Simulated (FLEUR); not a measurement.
# Collinear magnetic orders of CeS with FLEUR, part 2 of 3

A self-consistent run ends on one state, which hangs on the start. Several orders of CeS are started in FLEUR and their energies compared.

FLEUR MaX-R8.1; PBE with U = 6 eV on Ce f; all-electron FLAPW, Dirac cores, scalar-relativistic bands.

So far, largest spin moment in the muffin-tin sphere (μB): step 2 (order 1, typed as ferro +) 1.01.

## 3. Run 2 (antiferro q=(0,0,1/2) +-)

Another pattern of signs weighs the neighbour shells otherwise.

The cell is doubled to 4 atoms to hold this order. The mesh is halved along the doubled vector, so that both cells sample the same points. The k list default-1 (kpts.xml, not shown) is a Γ-centred 6×6×3 mesh.

inp.xml

```
<?xml version="1.0" encoding="UTF-8" standalone="no"?>
<fleurInput fleurInputVersion="0.39">
   <comment>
      CeS
   </comment>
   <calculationSetup>
      <cutoffs Kmax="3.6" Gmax="10.8" GmaxXC="10.8" numbands="0"/>
      <scfLoop itmax="130" minDistance="0.0001" maxIterBroyd="15" imix="Anderson" alpha="0.05" precondParam="0.0" spinf="2.0" sdNocoIR="T"/>
      <coreElectrons ctail="T" frcor="F" kcrel="0" coretail_lmax="0"/>
      <xcFunctional name="pbe" relativisticCorrections="F"/>
      <magnetism jspins="2"/>
      <soc l_soc="F" theta="0.0" phi="0.0" spav="F"/>
      <expertModes spex="0" secvar="F"/>
      <geometryOptimization l_f="F" forcealpha="1.0" forcemix="BFGS" epsdisp="0.00001" epsforce="0.00001"/>
      <ldaU l_linMix="F" mixParam="0.05" spinf="1.0"/>
   </calculationSetup>
   <cell>
      <bzIntegration valenceElectrons="36.0" mode="hist" fermiSmearingEnergy="0.00183747">
         <kPointListSelection listName="default-1"/>
         <xi:include xmlns:xi="http://www.w3.org/2001/XInclude" href="kpts.xml"> </xi:include>
      </bzIntegration>
      <xi:include xmlns:xi="http://www.w3.org/2001/XInclude" href="sym.xml"> </xi:include>
      <bulkLattice scale="1.0">
         <bravaisMatrix>
            <row-1>    0.0000000000000000     5.4594187739693991     5.4594187739693991</row-1>
            <row-2>    5.4594187739693991     0.0000000000000000     5.4594187739693991</row-2>
            <row-3>   10.9188375479387982    10.9188375479387982     0.0000000000000000</row-3>
         </bravaisMatrix>
      </bulkLattice>
   </cell>
   <atomSpecies>
      <species name="Cerium (Ce1.000" element="Ce" atomicNumber="58">
         <mtSphere radius="2.8" gridPoints="925" logIncrement="0.014"/>
         <atomicCutoffs lmax="10" lnonsphr="8"/>
         <electronConfig flipSpins="F">
            <coreConfig>(1s1/2) (2s1/2) (2p1/2) (2p3/2) (3s1/2) (3p1/2) (3p3/2) (4s1/2) (3d3/2) (3d5/2) (4p1/2) (4p3/2) (4d3/2) (4d5/2)</coreConfig>
            <valenceConfig>(5s1/2) (5p1/2) (5p3/2) (6s1/2) (5d3/2) (5d5/2) (4f5/2) (4f7/2)</valenceConfig>
            <stateOccupation state="(5d3/2)" spinUp="0.2" spinDown="0.2"/>
            <stateOccupation state="(5d5/2)" spinUp="0.3" spinDown="0.3"/>
            <stateOccupation state="(4f5/2)" spinUp="0.4285714285714" spinDown="0.0"/>
            <stateOccupation state="(4f7/2)" spinUp="0.5714285714286" spinDown="0.0"/>
         </electronConfig>
         <energyParameters s="6" p="6" d="5" f="4"/>
         <ldaU l="3" U="6.0" J="0.0" l_amf="F"/>
         <lo type="SCLO" l="0" n="5" eDeriv="0"/>
         <lo type="SCLO" l="1" n="5" eDeriv="0"/>
      </species>
      <species name="Cerium (Ce-1.000" element="Ce" atomicNumber="58">
         <mtSphere radius="2.8" gridPoints="925" logIncrement="0.014"/>
         <atomicCutoffs lmax="10" lnonsphr="8"/>
         <electronConfig flipSpins="F">
            <coreConfig>(1s1/2) (2s1/2) (2p1/2) (2p3/2) (3s1/2) (3p1/2) (3p3/2) (4s1/2) (3d3/2) (3d5/2) (4p1/2) (4p3/2) (4d3/2) (4d5/2)</coreConfig>
            <valenceConfig>(5s1/2) (5p1/2) (5p3/2) (6s1/2) (5d3/2) (5d5/2) (4f5/2) (4f7/2)</valenceConfig>
            <stateOccupation state="(5d3/2)" spinUp="0.2" spinDown="0.2"/>
            <stateOccupation state="(5d5/2)" spinUp="0.3" spinDown="0.3"/>
            <stateOccupation state="(4f5/2)" spinUp="0.0" spinDown="0.4285714285714"/>
            <stateOccupation state="(4f7/2)" spinUp="0.0" spinDown="0.5714285714286"/>
         </electronConfig>
         <energyParameters s="6" p="6" d="5" f="4"/>
         <ldaU l="3" U="6.0" J="0.0" l_amf="F"/>
         <lo type="SCLO" l="0" n="5" eDeriv="0"/>
         <lo type="SCLO" l="1" n="5" eDeriv="0"/>
      </species>
      <species name="Sulfur (S)" element="S" atomicNumber="16">
         <mtSphere radius="2.1" gridPoints="695" logIncrement="0.017"/>
         <atomicCutoffs lmax="8" lnonsphr="6"/>
         <electronConfig flipSpins="F">
            <coreConfig>(1s1/2) (2s1/2) (2p1/2) (2p3/2)</coreConfig>
            <valenceConfig>(3s1/2) (3p1/2) (3p3/2)</valenceConfig>
            <stateOccupation state="(3p1/2)" spinUp="0.666667" spinDown="0.666667"/>
            <stateOccupation state="(3p3/2)" spinUp="1.333333" spinDown="1.333333"/>
         </electronConfig>
         <energyParameters s="3" p="3" d="3" f="4"/>
      </species>
   </atomSpecies>
   <atomGroups>
      <atomGroup species="Cerium (Ce1.000">
         <relPos label="                   1">.0000000000 .0000000000 .0000000000</relPos>
         <force calculate="T" relaxXYZ="TTT"/>
      </atomGroup>
      <atomGroup species="Cerium (Ce-1.000">
         <relPos label="                   2">.0000000000 .0000000000 1.000/2.000</relPos>
         <force calculate="T" relaxXYZ="TTT"/>
      </atomGroup>
      <atomGroup species="Sulfur (S)">
         <relPos label="                   3">1.000/2.000 1.000/2.000 1.000/4.000</relPos>
         <relPos label="                   4">1.000/2.000 1.000/2.000 -1.000/4.000</relPos>
         <force calculate="T" relaxXYZ="TTT"/>
      </atomGroup>
   </atomGroups>
   <output dos="F" band="F" slice="F">
      <bandDOS minEnergy="-.5*Htr" maxEnergy="0.5*Htr" sigma="0.015" storeEVData="T"/>
      <plotting iplot="0" polar="F">
         <plot TwoD="T" vec1="  1.0  0.0  0.0" vec2="  0.0  1.0  0.0" vec3="  0.0  0.0  1.0" zero="  0.0  0.0  0.0" file="plot"/>
      </plotting>
      <moessbauerParams electricFieldGradient="F" isomerShift="F" coreHyperfine="F" valenceHyperfine="F"/>
   </output>
</fleurInput>
```

crystal.txt

```
CeS
&input film=F cartesian=F /
0.00000000000  2.88900000000  2.88900000000
2.88900000000  0.00000000000  2.88900000000
5.77800000000  5.77800000000  0.00000000000
1.8897261246
1.0 1.0 1.0

4
58 0.00000000000  0.00000000000  0.00000000000 : 1.000
58 0.00000000000  0.00000000000  0.50000000000 : -1.000
16 0.50000000000  0.50000000000  0.25000000000
16 0.50000000000  0.50000000000  0.75000000000

&kpt div1=6 div2=6 div3=3 gamma=T /
```

Started as:

```sh
OMP_NUM_THREADS=1 inpgen -f crystal.txt > inpgen.log  # inp.xml is then edited as shown
OMP_NUM_THREADS=1 mpirun -n 4 fleur_MPI > fleur.log
```

Output:

```text
[banner, memory and clock lines left out]
Welcome to FLEUR        (www.flapw.de)
      MaX-Release 8.1          (www.max-centre.eu)

 ========== k-point set info ==========
 Selected k-point list: default-1
 k-point list type: mesh
 0 x 0 x 0
 Number of k points: 36

 ------------Calculation Setup---------------------------
 Number of PE/node        :            4
 Number of OMP-threads    :            1
 k-points in parallel     :            4
 pe's per k-point         :            1
 No of k-point loops      :            9
 Eigenvalue solver        :       lapack
 Number of basis functions:          549
 Approximate size of matrices (H+S) per k-point:         0.004 GB
 Iteration:     1   Distance:      18.94202614 me/bohr^3
 Iteration:     2   Distance:      17.93642074 me/bohr^3
 Iteration:     3   Distance:       5.97214790 me/bohr^3
 Iteration:     4   Distance:       1.19291868 me/bohr^3
 Iteration:     5   Distance:       0.68172541 me/bohr^3
 Iteration:     6   Distance:       0.17620786 me/bohr^3
 Iteration:     7   Distance:       0.14712418 me/bohr^3
 Iteration:     8   Distance:       0.04080229 me/bohr^3
 Iteration:     9   Distance:       0.01181147 me/bohr^3
 Iteration:    10   Distance:       0.00825325 me/bohr^3
 Iteration:    11   Distance:       0.00367668 me/bohr^3
 Iteration:    12   Distance:       0.00217409 me/bohr^3
 Iteration:    13   Distance:       0.00250429 me/bohr^3
 Iteration:    14   Distance:       0.00116989 me/bohr^3
 Iteration:    15   Distance:       0.00052068 me/bohr^3
 Iteration:    16   Distance:       0.00050006 me/bohr^3
 Iteration:    17   Distance:       0.00034132 me/bohr^3
 Iteration:    18   Distance:       0.00021295 me/bohr^3
 Iteration:    19   Distance:       0.00010748 me/bohr^3
 Iteration:    20   Distance:       0.00007931 me/bohr^3

 ********************************************************************
 Run finished successfully
 Stop message:
   all done
 ********************************************************************

--- out.xml (last complete iteration) ---
<iteration numberForCurrentRun="   20" overallNumber="   20">
         [... left out ...]
         <bandgap value="0.0000000541" units="eV"/>
         <sumValenceSingleParticleEnergies value="-3.3161572871" units="Htr"/>
         <FermiEnergy value="0.3978472907" units="Htr"/>
         <valenceDensity>
            <mtCharges spin="1">
               <mtCharge atomType="1" total="5.3797123" s="1.0267734" p="2.8738859" d="0.4409914" f="1.0333108"/>
               <mtCharge atomType="2" total="4.3460227" s="1.0249494" p="2.8687049" d="0.3940404" f="0.0534536"/>
               <mtCharge atomType="3" total="2.1529417" s="0.7238786" p="1.4011249" d="0.0264869" f="0.0012081"/>
            </mtCharges>
            <mtCharges spin="2">
               <mtCharge atomType="1" total="4.3460228" s="1.0249494" p="2.8687050" d="0.3940405" f="0.0534536"/>
               <mtCharge atomType="2" total="5.3797122" s="1.0267734" p="2.8738858" d="0.4409913" f="1.0333108"/>
               <mtCharge atomType="3" total="2.1529417" s="0.7238786" p="1.4011249" d="0.0264869" f="0.0012081"/>
            </mtCharges>
            <spinDependentCharge spin="1" total="18.0000000" interstitial="3.9683817" mtSpheres="14.0316184"/>
            <spinDependentCharge spin="2" total="18.0000000" interstitial="3.9683816" mtSpheres="14.0316183"/>
            <totalCharge value="36.0000000000"/>
         </valenceDensity>
         [... left out ...]
         <magneticMomentsInMTSpheres units="muBohr">
            <globalMagMoment atomType="1" vec="0.00000   0.00000   1.03369"/>
            <localMagMoment atomType="1" vec="0.00000   0.00000   1.03369"/>
            <globalMagMoment atomType="2" vec="0.00000   0.00000  -1.03369"/>
            <localMagMoment atomType="2" vec="0.00000   0.00000  -1.03369"/>
            <globalMagMoment atomType="3" vec="0.00000   0.00000   0.00000"/>
            <localMagMoment atomType="3" vec="0.00000   0.00000   0.00000"/>
         </magneticMomentsInMTSpheres>
         [... left out ...]
         <totalEnergy value="   -18529.3832568766" units="Htr">
            <sumOfEigenvalues value="   -11377.4988609025">
               <coreElectrons value="-11374.1827036154"/>
               <valenceElectrons value="-3.3161572871"/>
            </sumOfEigenvalues>
            <densityCoulombPotentialIntegral value="-30586.7945003230"/>
            <densityEffectivePotentialIntegral value="-31202.7872342654"/>
            <chargeDenXCDenIntegral value="-472.1421328947"/>
            <FockExchangeEnergyValence value="0.0000000000"/>
            <FockExchangeEnergyCore value="0.0000000000"/>
         [... left out ...]
            <dftUCorrection value="-0.2105570520"/>
            <tkbTimesEntropy value="0.0003734511"/>
            <freeEnergy value="-18529.3836303277"/>
            <extrapolationTo0K value="-18529.3834436021"/>
         </totalEnergy>
         [... left out ...]
         <ldaUDensityMatrixConvergence>
            <distance spin="1" distance="0.000015"/>
            <distance spin="2" distance="0.000015"/>
         </ldaUDensityMatrixConvergence>
         <densityConvergence units="me/bohr^3">
            <chargeDensity spin="1" distance="0.0000543510"/>
            <chargeDensity spin="2" distance="0.0000545033"/>
            <overallChargeDensity distance="0.0000793127"/>
            <spinDensity distance="0.0000745572"/>
         </densityConvergence>
      </iteration>
```

Run time: 52 s. Hardware: 4 MPI ranks of Arm Neoverse V2, shared host; peak memory 0.42 GiB.

Spin moment in the muffin-tin sphere by atom:

```
atom  spin moment in the muffin-tin sphere (μB)
 Ce1                                       1.03
 Ce2                                      -1.03
  S3                                       0.00
  S4                                       0.00
```

This step gave:

* free energy: -504210.2149 eV
* program's band gap on this mesh (in a metal only a level spacing): 5.41e-8 eV
* magnetization: 0 μB
* final state: antiferromagnetic

It lies 2.86 meV a seeded atom under the first start, and its largest moment is 1.03 μB against 1.01 μB.

## 4. Order 3, typed as antiferro q=(0,1/2,1/2) +-

An opposed order shows whether neighbours prefer unlike signs.

The cell is doubled to 4 atoms to hold this order. The mesh is halved along the doubled vector, so that both cells sample the same points. The k list default-1 (kpts.xml, not shown) is a Γ-centred 6×3×6 mesh.

inp.xml, as its differences from that of step 3:

```diff
@@ -25,4 +25,4 @@
             <row-1>    0.0000000000000000     5.4594187739693991     5.4594187739693991</row-1>
-            <row-2>    5.4594187739693991     0.0000000000000000     5.4594187739693991</row-2>
-            <row-3>   10.9188375479387982    10.9188375479387982     0.0000000000000000</row-3>
+            <row-2>   10.9188375479387982     0.0000000000000000    10.9188375479387982</row-2>
+            <row-3>   10.9188375479387982     5.4594187739693991     5.4594187739693991</row-3>
          </bravaisMatrix>
@@ -81,3 +81,3 @@
       <atomGroup species="Cerium (Ce-1.000">
-         <relPos label="                   2">.0000000000 .0000000000 1.000/2.000</relPos>
+         <relPos label="                   2">.0000000000 1.000/2.000 .0000000000</relPos>
          <force calculate="T" relaxXYZ="TTT"/>
@@ -85,4 +85,7 @@
       <atomGroup species="Sulfur (S)">
-         <relPos label="                   3">1.000/2.000 1.000/2.000 1.000/4.000</relPos>
-         <relPos label="                   4">1.000/2.000 1.000/2.000 -1.000/4.000</relPos>
+         <relPos label="                   3">1.000/2.000 .0000000000 1.000/2.000</relPos>
+         <force calculate="T" relaxXYZ="TTT"/>
+      </atomGroup>
+      <atomGroup species="Sulfur (S)">
+         <relPos label="                   4">1.000/2.000 1.000/2.000 1.000/2.000</relPos>
          <force calculate="T" relaxXYZ="TTT"/>
```

crystal.txt

```
CeS
&input film=F cartesian=F /
0.00000000000  2.88900000000  2.88900000000
5.77800000000  0.00000000000  5.77800000000
5.77800000000  2.88900000000  2.88900000000
1.8897261246
1.0 1.0 1.0

4
58 0.00000000000  0.00000000000  0.00000000000 : 1.000
58 0.00000000000  0.50000000000  0.00000000000 : -1.000
16 0.50000000000  0.00000000000  0.50000000000
16 0.50000000000  0.50000000000  0.50000000000

&kpt div1=6 div2=3 div3=6 gamma=T /
```

Output:

```text
[banner, memory and clock lines left out]
Welcome to FLEUR        (www.flapw.de)
      MaX-Release 8.1          (www.max-centre.eu)

 ========== k-point set info ==========
 Selected k-point list: default-1
 k-point list type: mesh
 0 x 0 x 0
 Number of k points: 36

 [... set-up left out ...]
 Iteration:     1   Distance:      18.94140036 me/bohr^3
 Iteration:     2   Distance:      17.93578047 me/bohr^3
 Iteration:     3   Distance:       5.97292655 me/bohr^3
 Iteration:     4   Distance:       1.19123098 me/bohr^3
 Iteration:     5   Distance:       0.68294802 me/bohr^3
[...]
[... left out ...]
            <freeEnergy value="-18529.3835791323"/>
            <extrapolationTo0K value="-18529.3833888904"/>
         </totalEnergy>
         [... left out ...]
         <ldaUDensityMatrixConvergence>
            <distance spin="1" distance="0.000002"/>
            <distance spin="2" distance="0.000002"/>
         </ldaUDensityMatrixConvergence>
         <densityConvergence units="me/bohr^3">
            <chargeDensity spin="1" distance="0.0000303239"/>
            <chargeDensity spin="2" distance="0.0000303240"/>
            <overallChargeDensity distance="0.0000461404"/>
            <spinDensity distance="0.0000393602"/>
         </densityConvergence>
      </iteration>
```

Run time: 42 s. Hardware: 4 MPI ranks; peak memory 0.44 GiB; 2.8 min of CPU time.

Spin moment in the muffin-tin sphere by atom:

```
atom  spin moment in the muffin-tin sphere (μB)
 Ce1                                       1.02
 Ce2                                      -1.02
  S3                                       0.00
  S4                                       0.00
```

This step gave:

```
free energy                                                       : -504210.2135 eV
program's band gap on this mesh (in a metal only a level spacing) : 0 eV
magnetization                                                     : 0 μB
final state                                                       : antiferromagnetic
```

It lies 2.16 meV a seeded atom under the first start, and its largest moment is 1.02 μB against 1.01 μB.

(Continued in part 3 of 3.)

[Logs and program files are shortened in this print: banners, set-up blocks, solver, clock and traceback lines can be left out without a mark of their own.]

[Logs are printed without paths, hosts, clocks, repeated set-up lines and the standing remarks that a program may print on its own settings, such as how far it seeks lower states.]

[Hosts, paths, dates, database ids (printed as entryN), source tags and the programs' standing remarks are cut or masked in the printed files.]

[Where a cell is said to come from a database of computed structures, the database is the Materials Project.]
